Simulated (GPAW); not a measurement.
# ZrO2 (Cubic zirconia, Fm-3m): the Zr L₃ absorption edge, part 4 of 4

Aim: the dependence of the Zr L₃ near-edge features of ZrO2 (Cubic zirconia, Fm-3m) on volume.

GPAW 26.7.0; X-ray absorption from dipole matrix elements to empty bands, plane-wave PAW PBE.

So far. Step 8 (Spectrum with FCH, Zr atom 1): Against the first run the r.m.s. difference is 9 %. The highest intensity below 24 eV goes from 2.6 eV (4.84) to 2.8 eV (4.66). Step 10 (Spectrum with FCH, Zr atom 1): The scaled spectrum changes by 8 % r.m.s. The highest intensity below 24 eV goes from 2.6 eV (4.84) to 2.4 eV (5.00).

The database entry behind the starting cell differs from later determinations by our own check (about 0.5 % short), so it need not match the best structure at ambient conditions.

## 12. Spectrum with FCH, Zr atom 1

Shorter bonds are expected to push antibonding states and scattering resonances up, and longer ones down; the cell is scaled to test that.

Changed against the first core-hole run: volume scale from 1 to 1.06.

xas.py reads:

```python
import numpy as np
from ase import Atoms
from ase.parallel import parprint, paropen
from gpaw import GPAW, PW, FermiDirac, Mixer, MixerDif, setup_paths
from gpaw.test import gen
setup_paths.insert(0, '.')
gen('Zr', name='fch2p', xcname='PBE', corehole=(2, 1, 1), write_xml=True)
from gpaw.mpi import world
world.barrier()

atoms = Atoms('Zr6O12',
    cell=[[2.5847185, 5.16943701, 2.5847185],
     [5.16943701, -2.5847185, -2.5847185],
     [-2.5847185, 5.16943701, -2.5847185]],
    scaled_positions=[[0, 0, 0],
     [0.5, 0.33333333, 0.16666667],
     [0, 0.66666667, 0.33333333],
     [0, 0.33333333, 0.66666667],
     [0.5, 0.66666667, 0.83333333],
     [0.5, 0, 0.5],
     [0.125, 0, 0.625],
     [0.625, 0.33333333, 0.79166667],
     [0.125, 0.66666667, 0.95833333],
     [0.125, 0.33333333, 0.29166667],
     [0.625, 0.66666667, 0.45833333],
     [0.625, 0, 0.125],
     [0.375, 0, 0.875],
     [0.875, 0.33333333, 0.04166667],
     [0.375, 0.66666667, 0.20833333],
     [0.375, 0.33333333, 0.54166667],
     [0.875, 0.66666667, 0.70833333],
     [0.875, 0, 0.375]],
    pbc=True)
atoms.calc = calc = GPAW(legacy_gpaw=True, mode=PW(500, force_complex_dtype=True), xc='PBE', setups={0: 'fch2p'},
    kpts={'size': (3, 4, 4), 'gamma': True}, occupations=FermiDirac(0.02),
    charge=0, mixer=Mixer(0.1, 5, 50), maxiter=150,
    convergence={'density': 0.0001, 'eigenstates': 1e-6}, txt='scf.txt')
energy = atoms.get_potential_energy() + calc.get_reference_energy()
ef = calc.get_fermi_level()
out = dict(energy=energy, fermi=ef, forces=atoms.get_forces().tolist())
parprint(f'all-electron energy {energy:.4f} eV, Fermi level {ef:.4f} eV')
ev = np.array([[calc.get_eigenvalues(k, s) for k in range(len(calc.get_ibz_k_points()))] for s in range(calc.get_number_of_spins())])
out['homo'], out['lumo'], out['counts'] = ev[ev < ef].max(), ev[ev > ef].min(), sorted(set((ev < ef).sum((0, 2)).tolist()))
out['filled'] = (ev[:, 0] < ef).sum(1).tolist()

from ase.units import Ha
from gpaw.xas import dipole_matrix_elements
nb = int(calc.get_number_of_electrons() / 2) + 156
top, nb = nb, nb + 8 + nb // 12
nscf = calc.fixed_density(kpts={'size': (4, 5, 5), 'gamma': True}, nbands=nb,
    convergence={'bands': top, 'eigenstates': 5e-3}, maxiter=60, txt='nscf.txt')
cell = atoms.cell.array
ops = [cell.T @ U.T @ np.linalg.inv(cell.T) for U in nscf.wfs.kd.symmetry.op_scc]
filled = [72]  # bands filled in the ground state, by spin
E = np.arange(-6, 34, 0.1)
fwhm = np.interp(E, [4, 25], [1.57, 3.5])
Y, X, zero, highest = 0, 0, 1e9, 1e9
for spin in range(nscf.get_number_of_spins()):
    wfs = nscf.wfs
    mine = wfs.bd.get_slice()  # this rank's bands
    A = dipole_matrix_elements(wfs.setups[0])
    eps = np.zeros((wfs.kd.nibzkpts, nb))
    d = np.zeros((3, A.shape[1], wfs.kd.nibzkpts, nb), complex)
    for kpt in wfs.kpt_u:
        if kpt.s == spin and 0 in kpt.P_ani:
            eps[kpt.k, mine] = kpt.eps_n * Ha
            d[:, :, kpt.k, mine] = (kpt.weight * wfs.nspins / 2) ** 0.5 * np.inner(A, kpt.P_ani[0])
    world.sum(eps)
    world.sum(d)
    T = np.einsum('amkn,bmkn->abkn', d, d.conj()).real
    T = sum(np.einsum('ai,ijkn,bj->abkn', R, T, R) for R in ops) / len(ops)
    empty = np.ones_like(eps, bool) & (np.arange(nb) >= filled[spin])
    zero, highest = min(zero, eps[empty].min()), min(highest, eps[:, top - 1].min())
    lines = [(eps, T, empty)] if spin == 0 else lines + [(eps, T, empty)]
for eps, T, empty in lines:
    f = np.einsum('aakn->akn', T).reshape(3, -1)
    x = eps.ravel() - zero
    w = np.interp(x, E, fwhm) / 2.35482
    g = np.exp(-0.5 * ((E[:, None] - x) / w) ** 2) / (w * (2 * np.pi) ** 0.5)
    Y = Y + (f * empty.ravel()) @ g.T
    X = X + (f * ~empty.ravel()) @ g.T
out.update(E=E.round(2).tolist(), xas=Y.tolist(), xes=X.tolist(), zero=zero, valid=highest - zero, nk=len(eps), nb=nb)
for i in range(0, len(E), 10):
    parprint(f'{E[i]:7.2f}', *(f'{v:10.3e}' for v in Y[:, i]))
import json
with paropen('out.json', 'w') as f:
    json.dump(out, f)
```

On the command line:

```console
$ OMP_NUM_THREADS=1 mpirun -n 4 gpaw python xas.py
```

Numbers of over 12 decimals in the logs are rounded to 6 here.

Log:

```text
Input parameters:
  convergence: {density: 0.0001,
                eigenstates: 1e-06}
  kpts: {gamma: True,
         size: (3, 4, 4)}
  maxiter: 150
  mixer: {backend: pulay,
          beta: 0.1,
          method: separate,
          nmaxold: 5,
          weight: 50}
  mode: {ecut: 500.0,
         force_complex_dtype: True,
         name: pw}
  occupations: {fixmagmom: False,
                name: fermi-dirac,
[...]
*d    :     0.479607
--------------------------------

Diagonalizing with gridspacing h=0.050

state   all-electron     PAW
-------------------------------
4s:      -2.561852    -2.562342
4p:      -1.711222    -1.711912
4d:      -0.520393    -0.521026
*f:                   -0.034604
-------------------------------
all-electron energy -609779.8160 eV, Fermi level 8.0998 eV
[...]
32.00  1.143e-05  1.149e-05  1.143e-05
  33.00  1.088e-05  1.095e-05  1.088e-05
[key lines of the parts left out:]
Converged after 21 iterations.
Dipole moment: (-0.000000, 0.000000, 0.000000) |e|*Ang
Free energy:   -180.314879
Fermi level: 8.09976
```

It took 6.5 min on 4 MPI ranks of Intel Xeon Platinum 8488C (Sapphire Rapids), shared host; peak memory 0.88 GiB; 26 min of CPU time.

| E (eV) | first run | this run |
| --- | --- | --- |
| -2.0 | 0.02 | 0.02 |
| -1.0 | 0.84 | 0.92 |
| 0.0 | 4.11 | 4.26 |
| 1.0 | 2.86 | 3.20 |
| 2.0 | 3.96 | 4.81 |
| 3.0 | 4.59 | 4.12 |
| 4.0 | 1.95 | 1.22 |
| 5.0 | 0.46 | 0.47 |
| 6.0 | 0.45 | 0.40 |
| 7.0 | 0.28 | 0.19 |
| 8.0 | 0.15 | 0.11 |
| 9.0 | 0.15 | 0.14 |
| 10.0 | 0.17 | 0.18 |
| 11.0 | 0.18 | 0.20 |
| 12.0 | 0.19 | 0.21 |
| 13.0 | 0.20 | 0.18 |
| 14.0 | 0.18 | 0.16 |
| 15.0 | 0.19 | 0.21 |
| 16.0 | 0.28 | 0.33 |
| 17.0 | 0.42 | 0.49 |
| 18.0 | 0.55 | 0.58 |
| 19.0 | 0.57 | 0.53 |
| 20.0 | 0.48 | 0.42 |
| 21.0 | 0.37 | 0.33 |
| 22.0 | 0.31 | 0.32 |
| 23.0 | 0.31 | 0.36 |
| 24.0 | 0.36 | 0.42 |
| 25.0 | 0.42 | 0.45 |
| 26.0 | 0.43 | 0.42 |
| 27.0 | 0.40 | 0.41 |
| 28.0 | 0.39 | 0.43 |
| 29.0 | 0.42 | 0.50 |
| 30.0 | 0.49 | 0.57 |
| 31.0 | 0.56 | 0.61 |
| 32.0 | 0.59 | 0.60 |

The scaled spectrum changes by 16 % r.m.s. The highest intensity below 24 eV goes from 2.6 eV (4.84) to 2.4 eV (5.17).

The photon energy of the zero moves by +0.20 eV.

## 13. The volumes side by side

| volume | nearest distance (Å) | shift of the zero (eV) | maximum 1 (eV above own zero) | maximum 2 (eV above own zero) | maximum 3 (eV above own zero) |
| --- | --- | --- | --- | --- | --- |
| 0.94 | 2.151 | -0.24 | 0.2 | 3.2 | 19.2 |
| 0.97 | 2.173 | -0.11 | 0.2 | 2.8 | 19.0 |
| 1 | 2.195 | +0.00 | 0.2 | 2.6 | 18.6 |
| 1.03 | 2.217 | +0.10 | 0.2 | 2.4 | 18.4 |
| 1.06 | 2.238 | +0.20 | 0.2 | 2.4 | 18.2 |

The curves, each shifted by its zero's change so that they share one photon-energy axis, counted from the zero at V × 1:

| E (eV) | V × 0.94 | V × 0.97 | V × 1 | V × 1.03 | V × 1.06 |
| --- | --- | --- | --- | --- | --- |
| -2.0 | 0.05 | 0.03 | 0.02 | 0.01 | 0.01 |
| -1.0 | 1.39 | 1.10 | 0.84 | 0.68 | 0.52 |
| 0.0 | 4.21 | 4.18 | 4.11 | 3.91 | 3.73 |
| 1.0 | 2.24 | 2.56 | 2.86 | 3.22 | 3.53 |
| 2.0 | 3.55 | 3.76 | 3.96 | 4.14 | 4.33 |
| 3.0 | 4.51 | 4.54 | 4.59 | 4.59 | 4.63 |
| 4.0 | 2.27 | 2.11 | 1.95 | 1.82 | 1.69 |
| 5.0 | 0.46 | 0.47 | 0.46 | 0.48 | 0.49 |
| 6.0 | 0.46 | 0.46 | 0.45 | 0.44 | 0.43 |
| 7.0 | 0.34 | 0.31 | 0.28 | 0.25 | 0.22 |
| 8.0 | 0.19 | 0.17 | 0.15 | 0.13 | 0.11 |
| 9.0 | 0.17 | 0.16 | 0.15 | 0.14 | 0.14 |
| 10.0 | 0.18 | 0.18 | 0.17 | 0.17 | 0.18 |
| 11.0 | 0.16 | 0.17 | 0.18 | 0.19 | 0.20 |
| 12.0 | 0.16 | 0.18 | 0.19 | 0.20 | 0.21 |
| 13.0 | 0.19 | 0.19 | 0.20 | 0.19 | 0.19 |
| 14.0 | 0.19 | 0.19 | 0.18 | 0.17 | 0.16 |
| 15.0 | 0.20 | 0.19 | 0.19 | 0.19 | 0.19 |
| 16.0 | 0.26 | 0.27 | 0.28 | 0.29 | 0.30 |
| 17.0 | 0.38 | 0.40 | 0.42 | 0.44 | 0.46 |
| 18.0 | 0.52 | 0.54 | 0.55 | 0.56 | 0.57 |
| 19.0 | 0.58 | 0.58 | 0.57 | 0.56 | 0.55 |
| 20.0 | 0.51 | 0.50 | 0.48 | 0.46 | 0.44 |
| 21.0 | 0.40 | 0.38 | 0.37 | 0.35 | 0.35 |
| 22.0 | 0.31 | 0.31 | 0.31 | 0.31 | 0.31 |
| 23.0 | 0.29 | 0.30 | 0.31 | 0.33 | 0.35 |
| 24.0 | 0.31 | 0.34 | 0.36 | 0.38 | 0.41 |
| 25.0 | 0.37 | 0.40 | 0.42 | 0.43 | 0.45 |
| 26.0 | 0.42 | 0.43 | 0.43 | 0.43 | 0.43 |
| 27.0 | 0.41 | 0.41 | 0.40 | 0.40 | 0.41 |
| 28.0 | 0.38 | 0.38 | 0.39 | 0.40 | 0.42 |
| 29.0 | 0.37 | 0.39 | 0.42 | 0.45 | 0.49 |
| 30.0 | 0.42 | 0.45 | 0.49 | 0.53 | 0.56 |
| 31.0 | 0.49 | 0.53 | 0.56 | 0.59 | 0.61 |
| 32.0 | 0.55 | 0.57 | 0.59 | 0.60 | 0.60 |

## 14. Results

```
absorber and edge             : Zr L₃, atom 1 of the ground-state input (counted from 1)
surroundings                  : 8 O at 2.20 Å (cubic, site symmetry m-3m)
highest intensity below 24 eV : 2.6 eV above the zero, height 4.84
```

**Reading.** From V × 0.94 to V × 1.06 the nearest distance grows by 0.088 Å and the zero moves by +0.44 eV. Above their own zero, the maxima move from 0.2 to 0.2 eV, from 3.2 to 2.4 eV and from 19.2 to 18.2 eV. The Zr L₃ edge of atom 1, with 8 O at 2.20 Å (cubic, site symmetry m-3m), has its highest intensity of the first 24 eV at 2.6 eV above the zero, 4.8 times the mean level of the first 20 eV (Gaussian full width 1.57 eV up to 4 eV, rising linearly to 3.5 eV at 25 eV). Only the L₃ part is meant: spin–orbit coupling of the core level isn't computed and the L₂ copy isn't added. The script folds with a Gaussian, whereas the core hole's own line is a Lorentzian, so the onset is too steep and the first peak too high. The holes are only 6.2 Å apart, so the shape is probably not converged with cell size; no larger cell was run here. The structure is a published determination, not relaxed.

[Banner, clock and machine lines of the logs are left out without a mark of their own.]

[Logs are printed without paths, hosts, clocks, repeated set-up lines and the standing remarks that a program may print on its own settings, such as how far it seeks lower states.]

[Hosts, paths, dates, database ids (printed as entryN), source tags and the programs' standing remarks are cut or masked in the printed files.]

[Lists of maxima count a maximum above −3 eV only where it reaches 4 % of the highest in the window and stands out from its surroundings by 2 % of it (1.5 % where it reaches 55 %); shoulders and weaker maxima are passed over, and of the rest the first, up to two pre-edge ones and the few strongest are named.]
